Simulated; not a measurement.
# Bands by layer and vacuum level of the (210) face of bcc Ba (12-atom slab)

How far below the vacuum do the levels of the (210) face of bcc Ba (12-atom slab) lie, and where along the normal do they sit?

Method: DFT, PBE, plane-wave PAW, default files, scalar-relativistic, in the first sound run; inputs show where later runs differ.

The database entry behind the starting cell differs from later determinations by our own check (0.1 to 0.3 % short, probably kX units), so it need not match the best structure at ambient conditions.

## Step 1: Set-up

The structure is cubic, space group Im-3m (No. 229). Conventional cell: a = 5.013 Å, b = 5.013 Å, c = 5.013 Å, α = 90.00°, β = 90.00°, γ = 90.00°. Nearest to Ba lie 8 Ba at 4.34 Å.

## Step 2: The crystal that the slab is cut from

The crystal itself, as given and without relaxation, is the reference for what the surface changes.

Contents of input.yaml:

```yaml
crystal:
  lattice:
    - [-2.5065, 2.5065, 2.5065]
    - [2.5065, -2.5065, 2.5065]
    - [2.5065, 2.5065, -2.5065]
  atoms:
    - { symbol: Ba, position: [0.0, 0.0, 0.0] }
kpoints:
  mp_grid: { grid: [12, 12, 12] }
scf:
  occupations: { method: fermi_dirac, width: 0.05 }
  n_extra_bands: 12
hamiltonian:
  xc: pbe
  pseudopotentials: { kind: paw }
output:
  forces: true
  stress: true
  dos:
    projected: true
    de: 0.05
    e_range: [-30, 12]
    nscf_kmesh: { grid: [16, 16, 16] }
```

The run is started by

```
dft run input.yaml --threads 4 --pin off --max-ram 14336MiB --backend cpu --events-out ev --progress --plain --runs-dir out
```

Numbers of over 12 decimals in the logs are rounded to 6 here.

Output:

```text
scf.n_extra_bands = 12 over 5 filled bands (N_el = 10.0): the run solves 17 bands
Engine: dft, aarch64-unknown-linux-gnu
Pseudopotentials: kind: paw
Pseudopotential: Ba, paw, valence charge 10, recommended cutoff 420 eV (normal), Ba.paw
Functional definition: PBE
  parameter kappa = 0.804
  parameter beta = 0.066725
  exchange = pbe_x(kappa = kappa, mu = beta*pi^2/3)
  correlation = pbe_c(beta = beta)
Crystal: 1 atoms, lattice volume = 62.989 Å³
Basis set: ecut = 420 eV, 1253 PW (Γ), exchange–correlation on 60×60×60 points (8 copies of the dense FFT grid, shifted against one another)
Bands: 17, of which v1, the nominal top of the filled ones, is band 5 counted from 1 (4 counted from 0)
Symmetry: 48 space group operations
Space group: Im-3m (ITA 229), of the structure as read, at distance tolerance 4.0e-5 Å
k-points: 72 of 1728
Non-local potential: Ba, projectors of the file, l = 0: 3, l = 1: 2, l = 2: 2, l = 3: 2
PAW form: soft (Blöchl's): semilocal exchange-correlation on the pseudo side does not see the compensation charge
PAW one-centre angular grid: Ba, 194 points (default); XC on 64 Gauss nodes
Initial density: superposition of atomic densities (neutral atoms: chi_scale 0, normalization atom), corrected by the library's trained network
Initial wavefunctions: pseudopotential atomic-orbital guess
Functional: x = pbe(κ = 0.804, μ = 0.219515), c = pbe(β = 0.066725)
SCF iter   1: F=—  HF=-5949.544987 eV  |F-HF|=—  |Δ(HF+E_count)|=         —  Δρ=1.01e-3  dr2=9.85e-4  ethr=1.77e-3  ⟨swp⟩=6.8  Hψ=9298  notcnv=0  defer=128
preconditioner: auto → Kerker (q_TF=auto, 2.008 Å⁻¹)  [metal: Δε(μ)=0.032 eV  Ē_g=5.539 eV  σ=0.050 eV  W_gap=0.16  n_scr=12 (ndim 8)  ℏωp=6.6 eV  f_vac=0.000  D(μ)=1.29/eV (n_scr^D=12)]
SCF iter   2: F=—  HF=-5949.545134 eV  |F-HF|=—  |Δ(HF+E_count)|=   1.47e-4  Δρ=6.93e-4  dr2=4.84e-4  ethr=9.85e-6  ⟨swp⟩=2.3  Hψ=2045  notcnv=0  defer=250
SCF iter   3: F=—  HF=-5949.545139 eV  |F-HF|=—  |Δ(HF+E_count)|=   4.26e-6  Δρ=1.10e-4  dr2=9.02e-6  ethr=4.84e-6  ⟨swp⟩=2.9  Hψ=1167  notcnv=0  defer=250
SCF iter   4: F=—  HF=-5949.545140 eV  |F-HF|=—  |Δ(HF+E_count)|=   1.19e-6  Δρ=5.18e-5  dr2=1.12e-6  ethr=9.02e-8  ⟨swp⟩=2.0  Hψ=1117  notcnv=0  defer=250
iter 5 did not close the SCF: its close was put off for the readings that it lacked (scf_convergence_deferred on its scf_iter line)
SCF iter   5: F=-5949.545141 eV  HF=-5949.545141 eV  |F-HF|=2.91e-8  |Δ(HF+E_count)|=   1.04e-6  Δρ=6.89e-6  dr2=3.04e-8  ethr=1.12e-8  ⟨swp⟩=2.9  Hψ=1200  notcnv=0  defer=250
SCF iter   6: F=-5949.545141 eV  HF=-5949.545141 eV  |F-HF|=1.67e-9  |Δ(HF+E_count)|=   3.16e-8  Δρ=1.38e-6  dr2=1.44e-9  ethr=3.04e-10  ⟨swp⟩=7.0  Hψ=7452  notcnv=0
SCF 1 converged in 6 iterations: F = -5949.545141 eV  dr2 = 1.44e-9
  greatest PAW one-centre occupation: 0.959 electrons in one spin orbital (limit 2), on the Ba atom at site 0 (counted from 0), in its partial waves of l = 0
NSCF: frozen V_eff on 145 k-points
SCF converged after 6 iterations
Free energy (F): -5949.545141 eV
Harris-Foulkes:  -5949.545141 eV  (|F-HF|=1.67e-9)
Internal energy: -5949.534548 eV  (E = F + TS)
E sigma→0 (E₀):  -5949.539845 eV
Entropy (-TS):   -0.010593 eV (-10.593 meV/atom)
Fermi energy:    5.832746 eV
--- Per-component energies (eV) ---
  E_band       = -84.883850
  E_kinetic    = 166.388448
  E_local      = -376.990682  (includes V_loc(G=0)·N_el)
  E_nonlocal   = 57.096323
  E_hartree    = 118.978069
  E_xc         = -166.502491
  E_vxc        = -133.566693  (∫ρ·V_xc dr)
  E_paw        = -5225.826461  (= ΣΔE_a)
  E_vpaw       = -35.767501  (= ΣTr[D̂ρ^β])
  E_aug_tail   = -0.000002  (compensation charges beyond the density's cutoff)
  E_ewald      = -522.677753
  E_smearing   = -0.010593  (= −TS)
  E_closure    = 0.000000  (closes the sum)
  Σ components = -5949.545141   (vs F -5949.545141, Δ=0.00e0)
--- Forces (eV/Å), atoms counted from 1 ---
  atom   1  Ba     0.00000000    -0.00000000    -0.00000000
  max |Σ_I F_I| component: 3.70e-32 eV/Å
--- Stress (GPa, compression-positive) ---
        0.038890       0.000000      -0.000000
       -0.000000       0.038890      -0.000000
        0.000000       0.000000       0.038890
  P = ⅓ Tr σ = 0.0389 GPa (0.389 kbar)
--- Band table (eV; the first three rows and the last of 72) ---
  k-point 0: bands = [... 1 lower, -7.9828, -7.9828, -7.9828, 3.0947, 7.6737, 7.6737, 7.6737, 9.0741, ... 8 higher]
  k-point 1: bands = [... 1 lower, -8.0160, -7.9930, -7.9830, 3.2246, 7.5603, 7.6064, 7.7987, 8.8673, ... 8 higher]
  k-point 2: bands = [... 1 lower, -8.1046, -8.0206, -7.9836, 3.5888, 7.2944, 7.3352, 8.1668, 8.7022, ... 8 higher]
  k-point 71: bands = [... 1 lower, -8.3023, -8.3023, -8.3023, 5.2970, 5.2970, 9.8619, 9.8619, 9.8619, ... 8 higher]
```

Wall time 2.1 s (4 threads of Arm Neoverse V1, shared host); peak memory 0.38 GiB.

Numbers from this step:

| Item | Value |
| --- | --- |
| free energy | -5949.5451 eV |
| energy at zero smearing | -5949.5398 eV |
| smearing term TS | 0.01059 eV |
| Fermi energy | 5.833 eV |
| symmetry operations | 48 |
| pressure | 0.03889 GPa |
| zero of energy | Fermi level |
| share of occupied states in no projected shell | 0.0595 of the occupied states in the window |
| DOS at the Fermi level | 1.199 states/eV/cell |

The DOS has structure finer than the step of the table below, so its rows give means over 1 eV, whole bins alone (the curve runs from -30.0 to 6.42 eV). Peaks (eV: height): total -28.8: 15.4, -14.2: 13.3, -13.9: 18.4, 3.7: 5.61; Ba 5d* 0.7: 4.18, 3.7: 5.39, 5.6: 5.71; Ba 6s -28.8: 0.152, -14.2: 0.201, -0.8: 1.08, 3.7: 0.222; Ba 6p -0.9: 0.0245, 0.9: 0.00654; Ba 5s -28.8: 15.2.

* holds the states left over by the projection beside any projected weight of its own. DOS against E, zero at the Fermi level; means over each step; values in states/eV/cell:

```csv
E (eV),total,Ba 5d*,Ba 6s,Ba 6p,Ba 5s,Ba 5p
-29,2.00,0,0.0258,0,1.97,1.0e-4
-28,0,0,0,0,0,0
-27,0,0,0,0,0,0
-26,0,0,0,0,0,0
-25,0,0,0,0,0,0
-24,0,0,0,0,0,0
-23,0,0,0,0,0,0
-22,0,0,0,0,0,0
-21,0,0,0,0,0,0
-20,0,0,0,0,0,0
-19,0,0,0,0,0,0
-18,0,0,0,0,0,0
-17,0,0,0,0,0,0
-16,0,0,0,0,0,0
-15,0,0,0,0,0,0
-14,6.00,0,0.0399,0,0,5.96
-13,0,0,0,0,0,0
-12,0,0,0,0,0,0
-11,0,0,0,0,0,0
-10,0,0,0,0,0,0
-9,0,0,0,0,0,0
-8,0,0,0,0,0,0
-7,0,0,0,0,0,0
-6,0,0,0,0,0,0
-5,0,0,0,0,0,0
-4,0,0,0,0,0,0
-3,0.0150,4.3e-5,0.0148,1.1e-4,0,0
-2,0.238,0.00330,0.228,0.00661,0,0
-1,0.881,0.133,0.727,0.0202,0,0
0,1.48,0.998,0.475,0.00740,0,0
1,2.95,2.88,0.0739,0.00306,0,0
2,1.06,1.02,0.0460,5.9e-4,0,0
3,2.14,2.09,0.0493,8.3e-4,0,0
4,2.33,2.23,0.0917,0.00122,0,0
5,1.65,1.59,0.0522,2.8e-4,0,0
```

Simulated valence spectra by photon energy, shown to 13 eV, since a deeper line would dwarf them at some energies; the 100 % can be that line's tail at the edge; this run's widths, added to any smearing of the DOS itself: Gaussian 0.1 eV, Lorentzian 0.1 eV. Table of intensity by binding energy, zero at the Fermi level; values in % of the maximum within 13 eV:

```
binding energy (eV)  21.2 eV  40.8 eV  100 eV  1486.7 eV  8047.8 eV
               -1.0    0.589    0.658   0.863      0.785       1.04
               -0.5     1.73     1.81    2.10       1.97       2.31
                0.0     43.4     42.9    36.4       40.8       35.3
                0.5     47.5     50.1    83.1       61.2       89.2
                1.0     11.4     14.3    51.7       26.9       58.8
                1.5     2.49     4.26    26.6       11.8       30.9
                2.0    0.893     2.05    16.1       6.85       18.9
                2.5    0.382    0.977    7.52       3.26       8.94
                3.0    0.155    0.295   0.823      0.580       1.18
                3.5    0.105    0.233   0.478      0.433      0.804
                4.0   0.0768    0.209   0.370      0.393      0.708
                4.5   0.0588    0.202   0.322      0.385      0.685
                5.0   0.0465    0.203   0.301      0.395      0.698
                5.5   0.0377    0.211   0.295      0.418      0.735
                6.0   0.0313    0.226   0.301      0.452      0.793
                6.5   0.0263    0.247   0.316      0.498      0.871
                7.0   0.0225    0.275   0.341      0.558      0.974
                7.5   0.0194    0.311   0.375      0.635       1.11
                8.0   0.0169    0.359   0.422      0.734       1.28
                8.5   0.0149    0.421   0.484      0.862       1.50
                9.0   0.0132    0.504   0.568       1.03       1.79
                9.5   0.0118    0.618   0.684       1.26       2.18
               10.0   0.0106    0.777   0.846       1.59       2.74
               10.5  0.00958     1.01    1.08       2.07       3.55
               11.0  0.00869     1.37    1.45       2.80       4.80
               11.5        -     1.98    2.06       4.02       6.88
               12.0        -     3.10    3.20       6.29       10.7
               12.5        -     5.55    5.69       11.3       19.2
```

The spectra weight each projected shell by its atomic cross section (Dirac–Hartree–Slater) and angular factor, for linear light with the analyser at 10° from the polarisation. Broadening, on top of any smearing of the DOS itself: a Gaussian of 0.1 eV and a Lorentzian of 0.1 eV plus 0 times the binding energy (full widths), Fermi edge at 77 K. Curves are cut 10 eV under the photon energy, above any shell that the free atom's threshold puts out of reach, or at the lower edge of the window: 11.2 eV at 21.2 eV, 30 eV at 40.8 eV, 30 eV at 100 eV, 30 eV at 1486.7 eV and 30 eV at 8047.8 eV. Dipole terms alone, which is rough above 3 keV; no background, satellites or final-state effects.

How the area divides among the shells (%):

```
 shell  21.2 eV  40.8 eV  100 eV  1486.7 eV  8047.8 eV
 Ba 5s      0.0      2.0    54.8       26.2       38.7
 Ba 6s      2.5      1.0     5.1        1.8        2.6
 Ba 5p      0.0     90.2    38.9       69.9       58.3
Ba 5d*     97.2      6.7     1.2        2.1        0.4
```

At the Fermi level the DOS is 1.20 states/eV a cell.

## Step 3: Relaxation

System of this step: Ba. The cell holds 12 atoms: 12 Ba. Its edges and angles: a = 5.013 Å, b = 11.209 Å, c = 28.330 Å, α = 90.0°, β = 90.0°, γ = 90.0°. It derives from Ba. How the cell was made: stoichiometric; both faces alike. Regions: L1, 1 atom (1 Ba); L2, 1 atom (1 Ba); L3, 1 atom (1 Ba); mid, 4 atoms (4 Ba); rest, 5 atoms (5 Ba). Vacuum lies along c.

The cut or typed positions aren't at rest, and spectra shift with geometry, so the relaxation comes first. 4 atoms are held to stand for the bulk.

Contents of input.yaml:

```yaml
crystal:
  lattice:
    - [5.013, 0.0, 0.0]
    - [0.0, 11.2094087712, 0.0]
    - [0.0, 0.0, 28.3303496483]
  atoms:
    - { symbol: Ba, position: [1.0, 0.316666667, 0.717617322] }
    - { symbol: Ba, position: [0.5, 0.016666667, 0.678050536] }
    - { symbol: Ba, position: [1.0, 0.716666667, 0.63848375] }
    - { symbol: Ba, position: [0.5, 0.416666667, 0.598916965] }
    - { symbol: Ba, position: [1.0, 0.116666667, 0.559350179] }
    - { symbol: Ba, position: [0.5, 0.816666667, 0.519783393] }
    - { symbol: Ba, position: [1.0, 0.516666667, 0.480216607] }
    - { symbol: Ba, position: [0.5, 0.216666667, 0.440649821] }
    - { symbol: Ba, position: [1.0, 0.916666667, 0.401083035] }
    - { symbol: Ba, position: [0.5, 0.616666667, 0.36151625] }
    - { symbol: Ba, position: [1.0, 0.316666667, 0.321949464] }
    - { symbol: Ba, position: [0.5, 0.016666667, 0.282382678] }
kpoints:
  mp_grid: { grid: [6, 4, 1] }
scf:
  occupations: { method: fermi_dirac, width: 0.05 }
  n_extra_bands: 11
hamiltonian:
  xc: pbe
  pseudopotentials: { kind: paw }
output:
  forces: true
  write_potential: true
  volumetric_format: []
relax:
  f_tol: 0.03
  max_steps: 45
  constraints: [{ sites: [4, 5, 6, 7] }]
```

Output:

```text
[...]
Crystal: 12 atoms, lattice volume = 1591.961 Å³
Basis set: ecut = 420 eV, 31167 PW (Γ), exchange–correlation on 72×150×384 points (8 copies of the dense FFT grid, shifted against one another)
Bands: 71, of which v1, the nominal top of the filled ones, is band 60 counted from 1 (59 counted from 0)
Symmetry: 4 space group operations
[...]
k-points: 12 of 24
[...]
SCF iter   1: F=—  HF=-71392.076469 eV  |F-HF|=—  |Δ(HF+E_count)|=         —  Δρ=1.57e-3  dr2=9.09e-1  ethr=1.77e-3  ⟨swp⟩=20.5  Hψ=6379  notcnv=0
[...]
SCF iter   7: F=-71392.053202 eV  HF=-71392.053202 eV  |F-HF|=3.80e-7  |Δ(HF+E_count)|=   1.57e-7  Δρ=3.30e-6  dr2=6.82e-7  ethr=1.87e-8  ⟨swp⟩=18.4  Hψ=9977  notcnv=0
SCF 1 converged in 7 iterations: F = -71392.053202 eV  dr2 = 6.82e-7
[...]
relax step   1: F+E_penalty+E_count = -71392.05320158 eV  Δ(F+E_penalty+E_count) = +0.000e0 eV  max|allowed force component| = 1.554e-1 eV/Å  Δτ_max = 0.0000 Å  (7 SCF iters, dr2 threshold 2.25e-5 eV, accepted)
[...]
iter 1 solved again at ethr=8.30e-5 eV; its pass at ethr=3.10e-3 eV (dr2=9.96e-2 eV) is discarded
[...]
SCF iter   7: F=-71392.090071 eV  HF=-71392.090071 eV  |F-HF|=5.75e-8  |Δ(HF+E_count)|=   1.19e-8  Δρ=1.32e-6  dr2=1.04e-7  ethr=1.26e-9  ⟨swp⟩=15.9  Hψ=7358  notcnv=0
SCF 2 converged in 7 iterations: F = -71392.090071 eV  dr2 = 1.04e-7
relax step   2: F+E_penalty+E_count = -71392.09007095 eV  Δ(F+E_penalty+E_count) = -3.687e-2 eV  max|allowed force component| = 1.240e-1 eV/Å  Δτ_max = 0.0730 Å  (7 SCF iters, dr2 threshold 1.51e-6 eV, accepted)
[...]
SCF iter   7: F=-71392.133718 eV  HF=-71392.133718 eV  |F-HF|=2.64e-7  |Δ(HF+E_count)|=   7.67e-7  Δρ=3.10e-6  dr2=5.23e-7  ethr=8.01e-10  ⟨swp⟩=17.3  Hψ=9374  notcnv=0
SCF 3 converged in 7 iterations: F = -71392.133718 eV  dr2 = 5.23e-7
relax step   3: F+E_penalty+E_count = -71392.13371772 eV  Δ(F+E_penalty+E_count) = -4.365e-2 eV  max|allowed force component| = 3.654e-2 eV/Å  Δτ_max = 0.1917 Å  (7 SCF iters, dr2 threshold 9.61e-7 eV, accepted)
SCF iter   1: F=—  HF=-71392.136813 eV  |F-HF|=—  |Δ(HF+E_count)|=         —  Δρ=4.98e-4  dr2=5.65e-2  ethr=4.09e-4  ⟨swp⟩=5.2  Hψ=1936  notcnv=0
[...]
SCF iter   8: F=-71392.135864 eV  HF=-71392.135864 eV  |F-HF|=2.30e-9  |Δ(HF+E_count)|=   6.78e-9  Δρ=4.38e-7  dr2=9.20e-9  ethr=8.33e-11  ⟨swp⟩=14.2  Hψ=6585  notcnv=0
SCF 4 converged in 8 iterations: F = -71392.135864 eV  dr2 = 9.20e-9
relax step   4: F+E_penalty+E_count = -71392.13586432 eV  Δ(F+E_penalty+E_count) = -2.147e-3 eV  max|allowed force component| = 1.764e-2 eV/Å  Δτ_max = 0.0489 Å  (8 SCF iters, accepted)
NSCF: frozen V_eff on 12 k-points
the band table was solved once a step of the walk had ended and its energy, with any forces and stress, was formed, with the checks that follow a solve (4684 applications of the Hamiltonian). They found nothing against the state; the energy, forces and stress were not computed again (output.eigenvalues in the input reference)
WARN: The output density's exchange-correlation potential varies sharply where the density is thin. Do not read a vacuum level from v_tot or v_xc, or from such a field of the output density. On a cell that repeats whose density bears no net charge and no dipole along the vacuum's axis use v_es (v_loc + v_h of the components); under efield.dipole_correction with no amplitude use v_es + v_field, which holds any externa [...]
SCF converged after 8 iterations
Free energy (F): -71392.135864 eV
[...]
Internal energy: -71391.987594 eV  (E = F + TS)
E sigma→0 (E₀):  -71392.061729 eV
Entropy (-TS):   -0.148270 eV (-12.356 meV/atom)
Fermi energy:    1.633797 eV
[...]
--- Forces (eV/Å), atoms counted from 1 ---
  atom   1  Ba    -0.00000000     0.00449268    -0.01724883
  atom   2  Ba    -0.00000000     0.01057605    -0.00456945
  atom   3  Ba     0.00000000     0.00530250    -0.00373991
  atom   4  Ba     0.00000000    -0.01481499     0.01764410
  atom   5  Ba     0.00000000    -0.03208244     0.04900803
  atom   6  Ba    -0.00000000    -0.01948204     0.04843023
  atom   7  Ba     0.00000000     0.01948204    -0.04843023
  atom   8  Ba    -0.00000000     0.03208244    -0.04900803
  atom   9  Ba    -0.00000000     0.01481499    -0.01764410
  atom  10  Ba    -0.00000000    -0.00530250     0.00373991
  atom  11  Ba     0.00000000    -0.01057605     0.00456945
  atom  12  Ba     0.00000000    -0.00449268     0.01724883
  max |Σ_I F_I| component: 1.73e-18 eV/Å
--- Band table (eV; the first three rows and the last of 12) ---
  k-point 0: bands = [... 56 lower, 1.1343, 1.1351, 1.2014, 1.2281, 1.2915, 1.5885, 1.9428, 1.9569, ... 7 higher]
  k-point 1: bands = [... 56 lower, 1.1259, 1.2392, 1.2441, 1.3306, 1.3975, 1.6236, 1.7608, 1.9334, ... 7 higher]
  k-point 2: bands = [... 56 lower, 1.2371, 1.2677, 1.3613, 1.3956, 1.4588, 1.5598, 1.6506, 1.8696, ... 7 higher]
  k-point 11: bands = [... 56 lower, 1.4022, 1.4022, 1.7739, 1.7739, 2.0318, 2.0318, 2.0809, 2.0809, ... 7 higher]
--- Relaxed structure (4 steps of the walk, 4 accepted, 0 SCFs on fresh bases) ---
  F+E_penalty+E_count = -71392.13586432 eV   max|allowed force component| = 1.764e-2 eV/Å
  atoms:
    - { symbol: Ba, position: [1.0, 0.342556, 0.715708] }
    - { symbol: Ba, position: [0.5, 0.026174, 0.678024] }
    - { symbol: Ba, position: [1.0, 0.707813, 0.638754] }
    - { symbol: Ba, position: [0.5, 0.410037, 0.594821] }
    - { symbol: Ba, position: [1.0, 0.116667, 0.559350] }
    - { symbol: Ba, position: [0.5, 0.816666667, 0.519783393] }
    - { symbol: Ba, position: [1.0, 0.516666667, 0.480217] }
    - { symbol: Ba, position: [0.5, 0.216667, 0.440650] }
    - { symbol: Ba, position: [1.0, 0.923297, 0.405179] }
    - { symbol: Ba, position: [0.5, 0.625521, 0.361246] }
    - { symbol: Ba, position: [1.0, 0.307159, 0.321976] }
    - { symbol: Ba, position: [0.5, -0.00922305, 0.284292] }
```

Elapsed: 2.2 min, on 4 threads; peak memory 3.4 GiB; 8.5 min of CPU time.

Step by step:

```csv
step,energy less that of the first step (eV),largest force component (eV/Å)
1,0.0000,0.1554
2,-0.0369,0.1240
3,-0.0805,0.0365
4,-0.0827,0.0176
```

Forces are held to the 4 operations that the run works with; a distortion that breaks them can't arise in this run.

The atoms that moved most (Å):

| atom | dx | dy | dz | length |
| --- | --- | --- | --- | --- |
| Ba1 | 0.000 | 0.290 | -0.054 | 0.295 |
| Ba12 | 0.000 | -0.290 | 0.054 | 0.295 |
| Ba9 | 0.000 | 0.074 | 0.116 | 0.138 |
| Ba4 | 0.000 | -0.074 | -0.116 | 0.138 |
| Ba2 | 0.000 | 0.107 | -0.001 | 0.107 |
| Ba11 | 0.000 | -0.107 | 0.001 | 0.107 |
| Ba3 | 0.000 | -0.099 | 0.008 | 0.100 |
| Ba10 | 0.000 | 0.099 | -0.008 | 0.100 |

This step gave:

```
free energy               : -71392.1359 eV
energy at zero smearing   : -71392.0617 eV
smearing term TS          : 0.1483 eV
Fermi energy              : 1.634 eV
symmetry operations       : 4
work function, upper face : 2.345 eV
work function, lower face : 2.345 eV
```

The relaxation ends 6.9 meV an atom lower, with a largest force component of 0.018 eV/Å on the free atoms.

[end of part 1 of 4]

[Logs are printed without paths, hosts, clocks, repeated set-up lines and the standing remarks that a program may print on its own settings, such as how far it seeks lower states.]

[Hosts, paths, dates, database ids (printed as entryN), source tags and the programs' standing remarks are cut or masked in the printed files.]

[Maps of the electrostatic potential energy from the program leave out the sawtooth potential of an applied field or a dipole correction, so their vacuum need not be flat; work functions include it.]
